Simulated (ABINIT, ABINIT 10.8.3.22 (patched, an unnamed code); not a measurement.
**Quasiparticle gap of GaP (F-43m) in ABINIT**

How does a plane-wave GW calculation on GaP (F-43m) run from the first input to the gap?

Method: PBE and many-body steps on it, plane waves, in ABINIT 10.8.3.22 (patched build).

**The experiments to reproduce.**

- Gap 2.25 ± 0.04 eV: optical gap from Tauc plot (fundamental, indirect); spectroscopic ellipsometry, Tauc-Lorentz fit and Tauc plot; 300 K; film (GaP layer on Si reference sample) on Si (“Assessment of GaPSb/Si tandem material association properties for photoelectrochemical cells”, 2020, arxiv:2002.02774).

Report form: the programs' logs are mostly left out.

## 1. The starting structure

Symmetry: F-43m, No. 216, cubic system. The conventional cell has a = 5.450 Å, b = 5.450 Å, c = 5.450 Å, α = 90.00°, β = 90.00°, γ = 90.00°. Ga has 4 P at 2.36 Å nearest. P has 4 Ga at 2.36 Å nearest. Farther neighbours are not listed.

The cell and positions come from the Crystallography Open Database and are kept as given unless a step says otherwise.

## 2. Ground state

This step: ABINIT 10.8.3.22 (patched build); DFT, PBE, plane waves, norm-conserving pseudopotentials.

The ground-state density comes first.

File run.abi:

```
acell 3*1.0 Angstrom
rprim 
  0.000000000000 2.725250000000 2.725250000000
  2.725250000000 0.000000000000 2.725250000000
  2.725250000000 2.725250000000 0.000000000000
ntypat 2
znucl 31 15
natom 2
typat 1 2
xred 
  0.000000000000 0.000000000000 0.000000000000
  0.250000000000 0.250000000000 0.250000000000
pp_dirpath "pseudos"
pseudos "Ga.upf, P.upf"
ecut 36
ngkpt 6 6 6
nshiftk 1
shiftk 0 0 0
kptopt 1
chksymbreak 0
nband 14
occopt 1
tolvrs 1e-10
nstep 60
prtwf 0
optforces 0
optstress 0
indata_prefix "in"
outdata_prefix "out"
tmpdata_prefix "tmp"
```

The run is started by

```bash
> abinit run.abi > log
```

Run time: 17 s. Hardware: 1 MPI rank of Arm Neoverse V2, shared host; peak memory 0.08 GiB.

This step gave:

```
total energy               : -2270.1818 eV
gap                        : 1.653 eV
k of the valence top       : 0, 0, 0
k of the conduction bottom : 0.5, 0.5, 0
least direct gap           : 1.817 eV
```

The gap is indirect, with the least direct gap 0.16 eV higher.

## 3. Bands along the symmetry lines

The cheap functional maps the bands first; the places of the edges decide which points the dearer methods must see.

File run.abi:

```
acell 3*1.0 Angstrom
rprim 
  0.000000000000 2.725250000000 2.725250000000
  2.725250000000 0.000000000000 2.725250000000
  2.725250000000 2.725250000000 0.000000000000
ntypat 2
znucl 31 15
natom 2
typat 1 2
xred 
  0.000000000000 0.000000000000 0.000000000000
  0.250000000000 0.250000000000 0.250000000000
pp_dirpath "pseudos"
pseudos "Ga.upf, P.upf"
ecut 36
iscf -2
irdden 1
kptopt 0
nkpt 50
kpt 
  0.00000000 0.00000000 0.00000000
  -0.06250000 -0.06250000 0.00000000
  -0.12500000 -0.12500000 0.00000000
  -0.18750000 -0.18750000 0.00000000
  -0.25000000 -0.25000000 0.00000000
  -0.31250000 -0.31250000 0.00000000
  -0.37500000 -0.37500000 0.00000000
  -0.43750000 -0.43750000 0.00000000
  -0.50000000 -0.50000000 0.00000000
  -0.48437500 -0.48437500 0.03125000
  -0.46875000 -0.46875000 0.06250000
  -0.45312500 -0.45312500 0.09375000
  -0.43750000 -0.43750000 0.12500000
  -0.42187500 -0.42187500 0.15625000
  -0.40625000 -0.40625000 0.18750000
  -0.39062500 -0.39062500 0.21875000
  -0.37500000 -0.37500000 0.25000000
  -0.37500000 0.00000000 0.37500000
  -0.32812500 0.00000000 0.32812500
  -0.28125000 0.00000000 0.28125000
  -0.23437500 0.00000000 0.23437500
  -0.18750000 0.00000000 0.18750000
  -0.14062500 0.00000000 0.14062500
  -0.09375000 0.00000000 0.09375000
  -0.04687500 0.00000000 0.04687500
  0.00000000 0.00000000 0.00000000
  0.00000000 0.00000000 0.06250000
  0.00000000 0.00000000 0.12500000
  0.00000000 0.00000000 0.18750000
  0.00000000 0.00000000 0.25000000
  0.00000000 0.00000000 0.31250000
  0.00000000 0.00000000 0.37500000
  0.00000000 0.00000000 0.43750000
  -0.00000000 -0.00000000 0.50000000
  -0.06250000 -0.03125000 0.46875000
  -0.12500000 -0.06250000 0.43750000
  -0.18750000 -0.09375000 0.40625000
  -0.25000000 -0.12500000 0.37500000
  -0.31250000 -0.15625000 0.34375000
  -0.37500000 -0.18750000 0.31250000
  -0.43750000 -0.21875000 0.28125000
  -0.50000000 -0.25000000 0.25000000
  -0.50000000 -0.28125000 0.21875000
  -0.50000000 -0.31250000 0.18750000
  -0.50000000 -0.34375000 0.15625000
  -0.50000000 -0.37500000 0.12500000
  -0.50000000 -0.40625000 0.09375000
  -0.50000000 -0.43750000 0.06250000
  -0.50000000 -0.46875000 0.03125000
  -0.50000000 -0.50000000 0.00000000
istwfk *1
nband 16
nbdbuf 2
tolwfr 1e-08
nstep 40
prtwf 0
prtvol 0
indata_prefix "in"
outdata_prefix "out"
tmpdata_prefix "tmp"
```

The run is started by

```bash
> abinit run.abi > log
```

Run time: 31 s. Hardware: 1 MPI rank; peak memory 0.09 GiB.

Numbers from this step:

```yaml
gap: 1.593 eV
k_of_the_valence_top: 0, 0, 0
k_of_the_conduction_bottom: -0.4375, -0.4375, 0
least_direct_gap: 1.817 eV
```

The gap is 1.593 eV, −0.060 eV from the run before at this level.

The electronic bands at the labelled points (eV, zero at the top of the highest filled band):

```
    point  band 6  band 7  band 8  band 9  band 10  band 11  band 12  band 13
        Γ  -12.49    0.00    0.00    0.00     1.82     3.89     3.89     3.89
  halfway  -11.46   -3.68   -1.68   -1.68     2.18     3.72     6.74     6.74
        X   -9.53   -6.75   -2.68   -2.68     1.65     1.82    10.57    10.57
  halfway   -9.51   -6.70   -3.24   -2.57     1.85     2.75     9.51     9.66
        U   -9.57   -6.55   -3.94   -2.25     2.19     4.80     8.23     8.26
jump to K   -9.57   -6.55   -3.94   -2.25     2.19     4.80     8.23     8.26
  halfway  -11.36   -4.24   -2.45   -0.66     3.28     4.99     5.00     5.87
        Γ  -12.49    0.00    0.00    0.00     1.82     3.89     3.89     3.89
  halfway  -11.72   -3.88   -0.66   -0.66     2.15     4.74     4.74     6.35
        L  -10.43   -6.63   -1.12   -1.12     1.67     4.72     4.72     8.29
  halfway  -10.02   -6.42   -3.19   -1.93     3.45     4.30     6.45     7.91
        W   -9.44   -6.55   -3.58   -3.42     4.70     4.86     6.10     6.15
  halfway   -9.49   -6.66   -3.16   -3.09     2.77     2.94     8.49     8.58
        X   -9.53   -6.75   -2.68   -2.68     1.65     1.82    10.57    10.57
```

## 4. Empty states on the mesh, 4×4×4 mesh, 40 bands

The sums over transitions need many empty states on a uniform mesh; this step solves for them.

File run.abi:

```
acell 3*1.0 Angstrom
rprim 
  0.000000000000 2.725250000000 2.725250000000
  2.725250000000 0.000000000000 2.725250000000
  2.725250000000 2.725250000000 0.000000000000
ntypat 2
znucl 31 15
natom 2
typat 1 2
xred 
  0.000000000000 0.000000000000 0.000000000000
  0.250000000000 0.250000000000 0.250000000000
pp_dirpath "pseudos"
pseudos "Ga.upf, P.upf"
ecut 36
ngkpt 4 4 4
nshiftk 1
shiftk 0 0 0
kptopt 1
chksymbreak 0
iscf -2
irdden 1
istwfk *1
nband 40
nbdbuf 4
tolwfr 1e-09
nstep 60
prtvol 0
indata_prefix "in"
outdata_prefix "out"
tmpdata_prefix "tmp"
```

The run is started by

```bash
> abinit run.abi > log
```

The job ended after 15 s (1 MPI rank; peak memory 0.07 GiB).

This step gave:

- gap: 1.653 eV
- k of the valence top: 0, 0, 0
- k of the conduction bottom: 0.5, 0.5, 0
- least direct gap: 1.817 eV
- k points computed: 8
- lowest point of the top converged band, above the valence top: 36.05 eV

On this mesh the gap is 1.653 eV.

## 5. Screening, 4×4×4 mesh, 36 bands, screening to 98 eV

The RPA dielectric matrix is built and inverted for each q.

This step: RPA screening on PBE, plane waves, norm-conserving pseudopotentials.

run.abi, as its differences from that of step 4:

```diff
@@ -20,10 +20,11 @@
 chksymbreak 0
-iscf -2
-irdden 1
 istwfk *1
-nband 40
-nbdbuf 4
-tolwfr 1e-09
-nstep 60
-prtvol 0
+occopt 1
+irdwfk 1
+optdriver 3
+nband 36
+ecuteps 3.6
+inclvkb 2
+awtr 1
+symchi 1
 indata_prefix "in"
```

The run is started by

```bash
> abinit run.abi > log
```

Elapsed: 9.8 s, on 1 MPI rank; peak memory 0.15 GiB.

This step gave:

* ε∞ with local fields, on this mesh, along the program's q direction: 17.95
* the same without local fields: 19.54
* plasma frequency: 24.76 eV
* plane waves in the screening matrix: 89

Local fields lower ε∞ by 8 %. On a Γ-centred mesh this coarse the value itself is usually too large, while a short band sum pulls it down.

## 6. Self-energy, 4×4×4 mesh, 36 bands, screening to 98 eV

The self-energy is evaluated for the states that the input lists, and the levels follow from it, in one-shot runs by the linearised quasiparticle equation.

This step: G0W0 on PBE, plane waves, norm-conserving pseudopotentials.

run.abi, as its differences from that of step 5:

```diff
@@ -23,8 +23,17 @@
 irdwfk 1
-optdriver 3
+optdriver 4
 nband 36
+gwcalctyp 0
+ecutsigx 36
+symsigma 1
+nkptgw 2
+kptgw 
+  0.0000000000 0.0000000000 0.0000000000
+  0.5000000000 0.5000000000 0.0000000000
+bdgw 
+  7 13
+  8 11
 ecuteps 3.6
-inclvkb 2
-awtr 1
-symchi 1
+irdscr 1
+ppmodel 1
 indata_prefix "in"
```

The run is started by

```bash
> abinit run.abi > log
```

Run time: 4 s. Hardware: 1 MPI rank; peak memory 0.18 GiB.

Numbers from this step:

```yaml
g0w0_gap_on_the_points_computed: 1.981 eV
starting_gap_on_the_mesh: 1.653 eV
k_of_the_valence_top: 0, 0, 0
k_of_the_conduction_bottom: 0.5, 0.5, 0
z_at_the_valence_top: 0.783
z_at_the_conduction_bottom: 0.808
least_direct_g0w0_gap_on_the_computed_points: 2.378 eV
```

The gap on the mesh goes from 1.65 eV to 1.98 eV, a correction of +0.33 eV.

Limits: finite bands, cutoff and mesh; exchange with frozen shells missing; no spin-orbit coupling; coarse k mesh. v1 is the top filled band, c1 the lowest empty one. The levels before and after the correction (eV, zero at the valence-band top of each column):

```
           conduction bottom  valence top
Kohn-Sham               1.65         0.00
     G0W0               1.98         0.00
```

```
                       level  energy (eV)
Kohn-Sham            Γ v3-v1        0.000
Kohn-Sham               Γ c1        1.817
Kohn-Sham            Γ c2-c4        3.887
Kohn-Sham  (0.5 0.5 0) v2-v1       -2.683
Kohn-Sham     (0.5 0.5 0) c1        1.653
Kohn-Sham     (0.5 0.5 0) c2        1.822
     G0W0            Γ v3-v1        0.000
     G0W0               Γ c1        2.378
     G0W0            Γ c2-c4        4.274
     G0W0  (0.5 0.5 0) v2-v1       -3.107
     G0W0     (0.5 0.5 0) c1        1.981
     G0W0     (0.5 0.5 0) c2        2.322
```

## 7. Where the time went

Times are wall times on 1 MPI rank of Arm Neoverse V2, shared host, good to a factor of about two.

```
                          step   time  share  memory (GiB)
                  ground state   17 s   23 %          0.08
bands along the symmetry lines   31 s   40 %          0.09
      empty states on the mesh   15 s   20 %          0.07
                     screening  9.8 s   13 %          0.15
                   self-energy    4 s    5 %          0.18
```

## 8. Summary of results

```yaml
pbe_gap: 1.59 eV, indirect
g0w0_gap_on_the_mesh: 1.98 eV
g0w0_gap_over_the_zone_rigid_shift: 1.92 eV
gw_settings: 4×4×4 mesh, 36 bands, screening to 98 eV, Godby-Needs plasmon pole
known_limits: not at the basis limit; exchange with frozen shells missing; no spin-orbit coupling; coarse k mesh
```

G0W0 moves the gap on the mesh from 1.65 eV to 1.98 eV (+0.33 eV), with Z of 0.78 and 0.81 at the edges. The mesh misses the band edges by 0.06 eV in all; a rigid shift gives 1.92 eV for the zone. Local fields lower the RPA ε∞ on this mesh from 19.54 to 17.95; a Γ-centred mesh this coarse tends to raise both, most where the direct gap is narrow, while a short band sum lowers them. Only 2 of the mesh's irreducible points were corrected, so a valley elsewhere could overtake. The dearest step here is «bands along the symmetry lines». Against experiment, by G0W0@PBE: the gap of 1.92 eV lies −0.33 eV from the measured 2.25 ± 0.04 eV (indirect, 300 K, on Si, 2020). The calculation has static nuclei and no excitons; a measured gap holds zero-point and thermal motion, which mostly lowers it. Bands and cutoff are finite, so the gap is not at the basis limit. The miss can reach some tenths of an eV and take either sign; the mesh is an error of its own. In the G0W0 run levels were corrected at 2 k points alone, so a gap called «on the mesh» is the least over those, and an edge elsewhere would be missed. A denser mesh or path gives a starting gap of 1.59 eV: the GW mesh misses a band edge, so its gaps are not the fundamental one. The 4×4×4 mesh is coarse for this cell, which bears on the long-range parts of exchange and screening. The norm-conserving file of at least one element keeps a d shell over frozen s and p shells of the same row. Exchange with those shells is missing from the self-energy, an error of 0.3 to 0.9 eV in cases checked, whose sign depends on which edge lies on those atoms. The many-body steps are scalar-relativistic: spin-orbit coupling is not in them.

[Paths, hosts, dates, memory and timing lines, banners, echoed tables and standing remarks are left out of the program output.]

[Logs are printed without paths, hosts, clocks, repeated set-up lines and the standing remarks that a program may print on its own settings, such as how far it seeks lower states.]

[Runs of the session that timed out or met a known fault of the program may be left out.]

[Hosts, paths, dates, database ids (printed as entryN), source tags and the programs' standing remarks are cut or masked in the printed files.]

[G0W0 gaps are taken among the corrected bands and points alone; a level outside them can change the order at an edge.]

[Where the unnamed code stands beside ABINIT at settings called matched, ABINIT's density can come from a denser mesh and the files from another edition; pairs whose starting gaps differed by over 0.03 eV were left out, so agreement reads better than it is.]
